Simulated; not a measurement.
# Levels of theory for the phonons of Os (P6_3/mmc, 2 atoms in the cell), part 2 of 3

Wanted: the same phonon run on Os (P6_3/mmc, 2 atoms in the cell) at several levels of theory.

DFT PBEsol, scalar-relativistic, plane waves, PAW; PAW set soft_1 (the session's first sound run).

So far, highest optical mode at the zone centre (no LO-TO term) (cm⁻¹): step 4 (phonons at this level, cutoff 420 eV, spin none) 225.

## (5) Relaxation at the next level, cutoff 420 eV, spin none

LDA is the simplest rung. It overbinds, so a smaller cell is to be expected. The cell is relaxed at this level first, starting from the base cell; the level goes from PBEsol, PAW; PAW set soft_1 to LDA, PAW; PAW set soft_1.

This step: DFT LDA, scalar-relativistic, plane waves, PAW; PAW set soft_1.

input.yaml reads:

```yaml
crystal:
  lattice:
    - [2.7278821794, 0.0, 0.0]
    - [-1.3639410897, 2.3624152659, 0.0]
    - [0.0, 0.0, 4.3111672218]
  atoms:
    - { symbol: Os, position: [0.3333333333, 0.6666666667, 0.25] }
    - { symbol: Os, position: [0.6666666667, 0.3333333333, 0.75] }
kpoints:
  mp_grid: { grid: [18, 18, 12] }
hamiltonian:
  xc: lda
  pseudopotentials: { kind: paw, paw: { folder: soft_1 }, xc_functional: pbe }
scf:
  occupations: { method: methfessel_paxton, width: 0.2 }
output:
  forces: true
  stress: true
  eigenvalues: true
  write_density: true
  write_potential: true
  elf: true
  volumetric_format: npy
relax:
  adjacent_minimum: "off"
  f_tol: 0.001
  max_steps: 60
  cell: { stress_tol: 0.01 }
```

Started as:

```console
> dft run input.yaml --threads 4 --pin off --max-ram 16384MiB --backend cpu --events-out ev --progress --plain --runs-dir out
```

Numbers of over 12 decimals in the logs are rounded to 6 here.

The program printed:

```text
[...]
Crystal: 2 atoms, lattice volume = 27.783 Å³
Basis set: ecut = 420 eV, 537 PW (Γ)
Bands: 20, of which v1, the nominal top of the filled ones, is band 16 counted from 1 (15 counted from 0)
Symmetry: 24 space group operations
[...]
k-points: 259 of 3888
[...]
k-point 258: bands = [... 12 lower, 22.8098, 22.8098, 24.8824, 24.8824, 27.9805, 27.9805, 34.8861, 34.8861]
--- Relaxed structure (5 steps of the walk, 4 accepted, 2 SCFs on fresh bases) ---
[...]
cell:  # Å, volume = 27.3966 Å³
    - [2.715253, 0.0, 0.0]
    - [-1.357627, 2.351478, 0.0]
    - [0.0, 0.0, 4.290866]
  atoms:
    - { symbol: Os, position: [0.333333, 0.666667, 0.250000] }
    - { symbol: Os, position: [0.666667, 0.333333, 0.75] }
[key lines of the parts left out:]
SCF converged after 4 iterations
Free energy (F): -22239.070714 eV
Fermi energy:    26.299815 eV
P = ⅓ Tr σ = -0.0000 GPa (-0.000 kbar)
```

The job ended after 9.7 s (4 threads of Arm Neoverse V2, shared host; peak memory 0.41 GiB).

The steps of the relaxation:

| step | energy less that of the first step (eV) | largest force component (eV/Å) | pressure (GPa) | volume (Å³) |
| --- | --- | --- | --- | --- |
| 1 | 0.0000 | 0.0000 | -6.09 | 27.78 |
| 2 | 0.0258 | 0.0000 | 14.12 | 26.60 |
| 3 | -0.0076 | 0.0000 | -0.34 | 27.42 |
| 4 | -0.0077 | 0.0000 | 0.01 | 27.40 |
| 5* | -0.0075 | 0.0000 | 0.01 | 27.40 |
| 6 | -0.0075 | 0.0000 | 0.00 | 27.40 |
| 7* | -0.0075 | 0.0000 | 0.00 | 27.40 |

Relaxation steps marked * repeat the geometry before them on a plane-wave basis chosen anew for their cell, so energy and pressure can jump there. Relaxation step 2 was tried and not accepted.

The run keeps the 24 symmetry operations that it works with, so distortions that break them were not tested.

| conventional cell, symmetrised | before | after | change |
| --- | --- | --- | --- |
| a (Å) | 2.728 | 2.715 | -0.5 % |
| b (Å) | 2.728 | 2.715 | -0.5 % |
| c (Å) | 4.311 | 4.291 | -0.5 % |
| volume (Å³/atom) | 13.89 | 13.70 | -1.4 % |

Final coordinates:

```cif
data_structure
_symmetry_space_group_name_H-M 'P 1'
_symmetry_Int_Tables_number 1
_cell_length_a 2.7153
_cell_length_b 2.7153
_cell_length_c 4.2909
_cell_angle_alpha 90.000
_cell_angle_beta 90.000
_cell_angle_gamma 120.000
_cell_volume 27.40
loop_
_atom_site_label
_atom_site_type_symbol
_atom_site_fract_x
_atom_site_fract_y
_atom_site_fract_z
_atom_site_occupancy
Os1 Os 0.33333 0.66667 0.25000 1
Os2 Os 0.66667 0.33333 0.75000 1
```

Numbers from this step:

| Quantity | Value |
| --- | --- |
| pressure | -5.38e-6 GPa |
| volume per atom | 13.70 Å³ |

Valence density in the ac plane at fractional y = 0.333, with atoms of Os within 0.2 Å of it. It is the smooth field of the valence electrons, not physical close to the nuclei.

Ten even steps from '_' (0.3 e/Å³) to '@' (8.6 e/Å³):
```
__________________....______
______________..::----::..__
____________..--++****++--..
__________..--++%%@@%%##==::
__________..--##@@@@@@%%**::
__________..--##@@@@@@%%**::
__________..--++%%@@%%##==::
____________..--++****++--..
______________..::----::..__
__________________....______
____________________________
____________________________
____________________________
____________________________
__........__________________
__..::::..__________________
__..::::..__________________
__........__________________
____________________________
____________________________
____________________________
____________________________
```
Columns run along a (2.7 Å), rows up along c (4.3 Å). Atoms in or near the plane, at fractional coordinates: Os at (0.67, 0.75).

ELF in the ac plane at fractional y = 0.333, with atoms of Os within 0.2 Å of it. It is the smooth field of the valence electrons, not physical close to the nuclei.

Ten even steps from '0' (0.25) to '9' (0.61):
```
22222111222211
11221125677641
11221158999974
21321379988996
31321489855897
31321489855897
21321379988996
11221158999974
11221125677641
22222111222211
32112321000013
20001233211233
10000123333332
11221112233211
23443211122111
34554210111101
34554210111101
23443211122111
11221112233211
10000123333332
20001233211233
32112321000013
```
Columns run along a (2.7 Å), rows up along c (4.3 Å). Atoms in or near the plane, at fractional coordinates: Os at (0.67, 0.75).

Electrostatic potential energy in the ac plane at fractional y = 0.333, with atoms of Os within 0.2 Å of it. With pseudopotentials it is smooth inside the atoms' cores, unlike the true potential.

Ten even steps from '0' (-53 eV) to '9' (26 eV):
```
99999998766789
99999875433468
89999753111246
79998631000024
79998631000014
79998631000014
79998631000024
89999753111246
99999875433468
99999998766789
99999999988999
99999999999999
98888999999999
87777899999999
76666789999998
75556789999998
75556789999998
76666789999998
87777899999999
98888999999999
99999999999999
99999999988999
```
Columns run along a (2.7 Å; values clipped at the 3rd and 97th percentile), rows up along c (4.3 Å). Atoms in or near the plane, at fractional coordinates: Os at (0.67, 0.75).

The volume is 13.70 Å³/atom, -1.4 % against the base level.

## (6) Phonons at this level, cutoff 420 eV, spin none (run 2)

Phonons at this level's own cell.

input.yaml, the sections that differ from step 5:

```yaml
crystal:
  lattice:
    - [2.715253372, 0.0, 0.0]
    - [-1.357626686, 2.3514783979, 0.0]
    - [0.0, 0.0, 4.2908662939]
  atoms:
    - { symbol: Os, position: [0.3333333333, 0.6666666667, 0.25] }
    - { symbol: Os, position: [0.6666666667, 0.3333333333, 0.75] }
output:
  eigenvalues: true
phonons:
  method: dfpt
# kpoints, hamiltonian, scf: as in step 5
# relax: removed
```

The program printed:

```text
[...]
Crystal: 2 atoms, lattice volume = 27.397 Å³
Basis set: ecut = 420 eV, 537 PW (Γ), exchange–correlation on 40×40×60 points (8 copies of the dense FFT grid, shifted against one another)
Bands: 20, of which v1, the nominal top of the filled ones, is band 16 counted from 1 (15 counted from 0)
Symmetry: 24 space group operations
k-points: 637 of 3888 (irreducible under 4 space group operations, time reversal used)
[...]
k-point 2: bands = [... 12 lower, 23.1982, 23.7856, 23.7856, 25.1887, 25.1887, 25.3391, 28.0825, 28.0825, ... 4 higher]
  k-point 636: bands = [... 12 lower, 22.8079, 22.8079, 24.6054, 24.6054, 28.6607, 28.6607, 31.3132, 31.3132, ... 4 higher]
[...]
ASR residual: 1.049e-4 → 0.000e0 eV/Å²; symmetrization residual: 1.480e-13 eV/Å²
  ASR residual per site (eV/Å²): 1.05e-4 1.05e-4
  Γ frequencies (cm⁻¹): 0.00 0.00 0.00 168.51 168.51 228.83
[...]
[key lines of the parts left out:]
SCF converged after 8 iterations
Free energy (F): -22239.070715 eV
Fermi energy:    26.299815 eV
```

The job ended after 18 s (4 threads; peak memory 1.2 GiB; 66 s of CPU time).

The highest optical mode at the zone centre (no LO-TO term) is 228.8 cm⁻¹, +3.6 cm⁻¹ against the base run, at a volume -1.4 % from the base. Acoustic zeros apart, the lowest mode solved is real, 169 cm⁻¹.

## (7) Relaxation at the next level, cutoff 420 eV, spin none (run 2)

PBE is the common GGA; it tends to give cells a little large. The cell is relaxed at this level first, starting from the base cell; the level goes from PBEsol, PAW; PAW set soft_1 to PBE, PAW; PAW set soft_1.

This step: DFT PBE, scalar-relativistic, plane waves, PAW; PAW set soft_1.

input.yaml reads:

```yaml
crystal:
  lattice:
    - [2.7278821794, 0.0, 0.0]
    - [-1.3639410897, 2.3624152659, 0.0]
    - [0.0, 0.0, 4.3111672218]
  atoms:
    - { symbol: Os, position: [0.3333333333, 0.6666666667, 0.25] }
    - { symbol: Os, position: [0.6666666667, 0.3333333333, 0.75] }
kpoints:
  mp_grid: { grid: [18, 18, 12] }
hamiltonian:
  xc: pbe
  pseudopotentials: { kind: paw, paw: { folder: soft_1 } }
scf:
  occupations: { method: methfessel_paxton, width: 0.2 }
output:
  forces: true
  stress: true
  eigenvalues: true
  write_density: true
  write_potential: true
  elf: true
  volumetric_format: npy
relax:
  adjacent_minimum: "off"
  f_tol: 0.001
  max_steps: 60
  cell: { stress_tol: 0.01 }
```

The program printed:

```text
[...]
Crystal: 2 atoms, lattice volume = 27.783 Å³
Basis set: ecut = 420 eV, 537 PW (Γ), exchange–correlation on 40×40×60 points (8 copies of the dense FFT grid, shifted against one another)
Bands: 20, of which v1, the nominal top of the filled ones, is band 16 counted from 1 (15 counted from 0)
Symmetry: 24 space group operations
[...]
k-points: 259 of 3888
[...]
k-point 258: bands = [... 12 lower, 22.0269, 22.0269, 24.0622, 24.0622, 26.9725, 26.9725, 33.5427, 33.5427]
--- Relaxed structure (6 steps of the walk, 5 accepted, 2 SCFs on fresh bases) ---
[...]
cell:  # Å, volume = 28.5507 Å³
    - [2.753326, 0.0, 0.0]
    - [-1.376663, 2.384451, 0.0]
    - [0.0, 0.0, 4.348806]
  atoms:
    - { symbol: Os, position: [0.333333, 0.666667, 0.25] }
    - { symbol: Os, position: [0.666667, 0.333333, 0.75] }
[key lines of the parts left out:]
SCF converged after 4 iterations
Free energy (F): -22771.841050 eV
Fermi energy:    25.388017 eV
P = ⅓ Tr σ = -0.0001 GPa (-0.001 kbar)
```

Elapsed: 11 s, on 4 threads; peak memory 0.42 GiB; 41 s of CPU time.

The steps of the relaxation:

| step | energy less that of the first step (eV) | largest force component (eV/Å) | pressure (GPa) | volume (Å³) |
| --- | --- | --- | --- | --- |
| 1 | 0.0000 | 0.0000 | 11.59 | 27.78 |
| 2 | 0.0719 | 0.0000 | -18.71 | 30.13 |
| 3 | -0.0261 | 0.0000 | -1.13 | 28.63 |
| 4 | -0.0264 | 0.0000 | -0.06 | 28.56 |
| 5 | -0.0264 | 0.0000 | 0.00 | 28.55 |
| 6* | -0.0270 | 0.0000 | -0.02 | 28.55 |
| 7 | -0.0270 | 0.0000 | 0.00 | 28.55 |
| 8* | -0.0270 | 0.0000 | 0.00 | 28.55 |

Relaxation steps marked * repeat the geometry before them on a plane-wave basis chosen anew for their cell, so energy and pressure can jump there. Relaxation step 2 was tried and not accepted.

Forces are held to the 24 operations that the run works with; a distortion that breaks them can't arise in this run.

| conventional cell, symmetrised | before | after | change |
| --- | --- | --- | --- |
| a (Å) | 2.728 | 2.753 | +0.9 % |
| b (Å) | 2.728 | 2.753 | +0.9 % |
| c (Å) | 4.311 | 4.349 | +0.9 % |
| volume (Å³/atom) | 13.89 | 14.28 | +2.8 % |

Final coordinates:

```
Os
1.0
     2.75333    0.00000    0.00000
    -1.37666    2.38445    0.00000
     0.00000    0.00000    4.34881
Os
2
Direct
  0.33333 0.66667 0.25000
  0.66667 0.33333 0.75000
```

The volume is 14.28 Å³/atom, +2.8 % against the base level.

## (8) Phonons at this level, cutoff 420 eV, spin none (run 3)

Phonons at this level's own cell.

input.yaml, the sections that differ from step 7:

```yaml
crystal:
  lattice:
    - [2.7533263201, 0.0, 0.0]
    - [-1.3766631601, 2.3844505381, 0.0]
    - [0.0, 0.0, 4.3488058356]
  atoms:
    - { symbol: Os, position: [0.3333333333, 0.6666666667, 0.25] }
    - { symbol: Os, position: [0.6666666667, 0.3333333333, 0.75] }
output:
  eigenvalues: true
phonons:
  method: dfpt
# kpoints, hamiltonian, scf: as in step 7
# relax: removed
```

The program printed:

```text
[...]
Crystal: 2 atoms, lattice volume = 28.551 Å³
Basis set: ecut = 420 eV, 573 PW (Γ), exchange–correlation on 40×40×60 points (8 copies of the dense FFT grid, shifted against one another)
Bands: 20, of which v1, the nominal top of the filled ones, is band 16 counted from 1 (15 counted from 0)
Symmetry: 24 space group operations
k-points: 637 of 3888 (irreducible under 4 space group operations, time reversal used)
[...]
k-point 2: bands = [... 12 lower, 22.4783, 23.0244, 23.0244, 24.3383, 24.3383, 24.3813, 27.0595, 27.0595, ... 4 higher]
  k-point 636: bands = [... 12 lower, 22.0401, 22.0401, 23.8004, 23.8004, 27.5938, 27.5938, 30.1049, 30.1049, ... 4 higher]
[...]
ASR residual: 7.817e-5 → 0.000e0 eV/Å²; symmetrization residual: 8.119e-10 eV/Å²
  ASR residual per site (eV/Å²): 7.82e-5 7.82e-5
  Γ frequencies (cm⁻¹): 0.00 0.00 0.00 160.77 160.77 215.67
[...]
[key lines of the parts left out:]
SCF converged after 8 iterations
Free energy (F): -22771.841050 eV
Fermi energy:    25.388018 eV
```

It took 21 s on 4 threads; peak memory 1.3 GiB; 76 s of CPU time.

Patterns of degenerate modes are one choice out of their space. Modes at Γ:

| mode | frequency (cm⁻¹) | symmetry |
| --- | --- | --- |
| 1 | 0.0 | acoustic |
| 2 | 0.0 | acoustic |
| 3 | 0.0 | acoustic |
| 4 | 160.8 | E2g |
| 5 | 160.8 | E2g |
| 6 | 215.7 | B1g |

The highest optical mode at the zone centre (no LO-TO term) is 215.7 cm⁻¹, -9.6 cm⁻¹ against the base run, at a volume +2.8 % from the base. Acoustic zeros apart, the lowest mode solved is real, 161 cm⁻¹.

## (9) Relaxation at the next level, cutoff 420 eV, spin none (run 3)

PBE is the common GGA; it tends to give cells a little large. A dispersion correction is added, which pulls weakly bound parts together and so changes the cell and the soft modes. The cell is relaxed at this level first, starting from the base cell; the level goes from PBEsol, PAW; PAW set soft_1 to PBE+D3(BJ), PAW; PAW set soft_1. More than one thing changes, so a shift can't be laid on one alone.

This step: DFT PBE+D3(BJ), scalar-relativistic, plane waves, PAW; PAW set soft_1.

input.yaml reads:

```yaml
crystal:
  lattice:
    - [2.7278821794, 0.0, 0.0]
    - [-1.3639410897, 2.3624152659, 0.0]
    - [0.0, 0.0, 4.3111672218]
  atoms:
    - { symbol: Os, position: [0.3333333333, 0.6666666667, 0.25] }
    - { symbol: Os, position: [0.6666666667, 0.3333333333, 0.75] }
kpoints:
  mp_grid: { grid: [18, 18, 12] }
hamiltonian:
  xc: pbe
  dispersion: d3bj
  pseudopotentials: { kind: paw, paw: { folder: soft_1 } }
scf:
  occupations: { method: methfessel_paxton, width: 0.2 }
output:
  forces: true
  stress: true
  eigenvalues: true
  write_density: true
  write_potential: true
  elf: true
  volumetric_format: npy
relax:
  adjacent_minimum: "off"
  f_tol: 0.001
  max_steps: 60
  cell: { stress_tol: 0.01 }
```

The program printed:

```text
[...]
Crystal: 2 atoms, lattice volume = 27.783 Å³
Basis set: ecut = 420 eV, 537 PW (Γ), exchange–correlation on 40×40×60 points (8 copies of the dense FFT grid, shifted against one another)
Bands: 20, of which v1, the nominal top of the filled ones, is band 16 counted from 1 (15 counted from 0)
Symmetry: 24 space group operations
[...]
k-points: 259 of 3888
[...]
k-point 258: bands = [... 12 lower, 22.5252, 22.5252, 24.5902, 24.5902, 27.5916, 27.5916, 34.2915, 34.2915]
--- Relaxed structure (4 steps of the walk, 3 accepted, 1 SCFs on fresh bases) ---
[...]
cell:  # Å, volume = 28.0271 Å³
    - [2.735592, 0.0, 0.0]
    - [-1.367796, 2.369092, 0.0]
    - [0.0, 0.0, 4.324586]
  atoms:
    - { symbol: Os, position: [0.333333, 0.666667, 0.25] }
    - { symbol: Os, position: [0.666667, 0.333333, 0.750000] }
[key lines of the parts left out:]
SCF converged after 5 iterations
Free energy (F): -22773.135606 eV
Fermi energy:    25.958438 eV
P = ⅓ Tr σ = -0.0077 GPa (-0.077 kbar)
```

It took 6.9 s on 4 threads; peak memory 0.42 GiB.

The steps of the relaxation:

| step | energy less that of the first step (eV) | largest force component (eV/Å) | pressure (GPa) | volume (Å³) |
| --- | --- | --- | --- | --- |
| 1 | 0.0000 | 0.0000 | 3.75 | 27.78 |
| 2 | 0.0090 | 0.0000 | -7.07 | 28.52 |
| 3 | -0.0026 | 0.0000 | -0.12 | 28.04 |
| 4 | -0.0026 | 0.0000 | 0.00 | 28.03 |
| 5* | -0.0028 | 0.0000 | -0.01 | 28.03 |

Relaxation steps marked * repeat the geometry before them on a plane-wave basis chosen anew for their cell, so energy and pressure can jump there. Relaxation step 2 was tried and not accepted.

The run keeps the 24 symmetry operations that it works with, so distortions that break them were not tested.

| conventional cell, symmetrised | before | after | change |
| --- | --- | --- | --- |
| a (Å) | 2.728 | 2.736 | +0.3 % |
| b (Å) | 2.728 | 2.736 | +0.3 % |
| c (Å) | 4.311 | 4.325 | +0.3 % |
| volume (Å³/atom) | 13.89 | 14.01 | +0.9 % |

The relaxed structure:

```cif
data_structure
_symmetry_space_group_name_H-M 'P 1'
_symmetry_Int_Tables_number 1
_cell_length_a 2.7356
_cell_length_b 2.7356
_cell_length_c 4.3246
_cell_angle_alpha 90.000
_cell_angle_beta 90.000
_cell_angle_gamma 120.000
_cell_volume 28.03
loop_
_atom_site_label
_atom_site_type_symbol
_atom_site_fract_x
_atom_site_fract_y
_atom_site_fract_z
_atom_site_occupancy
Os1 Os 0.33333 0.66667 0.25000 1
Os2 Os 0.66667 0.33333 0.75000 1
```

The volume is 14.01 Å³/atom, +0.9 % against the base level.

The cell grew by 0.9 % in volume.

## (10) Phonons at this level, cutoff 420 eV, spin none (run 4)

Phonons at this level's own cell.

input.yaml, the sections that differ from step 9:

```yaml
crystal:
  lattice:
    - [2.7355916675, 0.0, 0.0]
    - [-1.3677958338, 2.3690918784, 0.0]
    - [0.0, 0.0, 4.3245856236]
  atoms:
    - { symbol: Os, position: [0.3333333333, 0.6666666667, 0.25] }
    - { symbol: Os, position: [0.6666666667, 0.3333333333, 0.75] }
output:
  eigenvalues: true
phonons:
  method: dfpt
# kpoints, hamiltonian, scf: as in step 9
# relax: removed
```

The program printed:

```text
[...]
Crystal: 2 atoms, lattice volume = 28.027 Å³
Basis set: ecut = 420 eV, 537 PW (Γ), exchange–correlation on 40×40×60 points (8 copies of the dense FFT grid, shifted against one another)
Bands: 20, of which v1, the nominal top of the filled ones, is band 16 counted from 1 (15 counted from 0)
Symmetry: 24 space group operations
k-points: 637 of 3888 (irreducible under 4 space group operations, time reversal used)
[...]
ASR residual: 8.655e-5 → 0.000e0 eV/Å²; symmetrization residual: 8.255e-10 eV/Å²
  pairwise dispersion correction: d3bj (s6 = 1.0, s8 = 0.7875, a1 = 0.4289, a2_bohr = 4.4407), with the weights of each atom's references fixed at the reference crystal's, and the forces and stress that the weights' published response gives there kept as a pressure on the atom's counted neighbours (hamiltonian.dispersion)
  ASR residual per site (eV/Å²): 8.65e-5 8.65e-5
  Γ frequencies (cm⁻¹): 0.00 0.00 0.00 165.11 165.11 226.42
[...]
[key lines of the parts left out:]
SCF converged after 8 iterations
Free energy (F): -22773.135606 eV
Fermi energy:    25.958440 eV
```

Run time: 20 s. Hardware: 4 threads; peak memory 1.2 GiB; 75 s of CPU time.

The highest optical mode at the zone centre (no LO-TO term) is 226.4 cm⁻¹, +1.2 cm⁻¹ against the base run, at a volume +0.9 % from the base. Acoustic zeros apart, the lowest mode solved is real, 165 cm⁻¹.

(Continued in part 3 of 3.)

[Logs are printed without paths, hosts, clocks, repeated set-up lines and the standing remarks that a program may print on its own settings, such as how far it seeks lower states.]

[Hosts, paths, dates, database ids (printed as entryN), source tags and the programs' standing remarks are cut or masked in the printed files.]
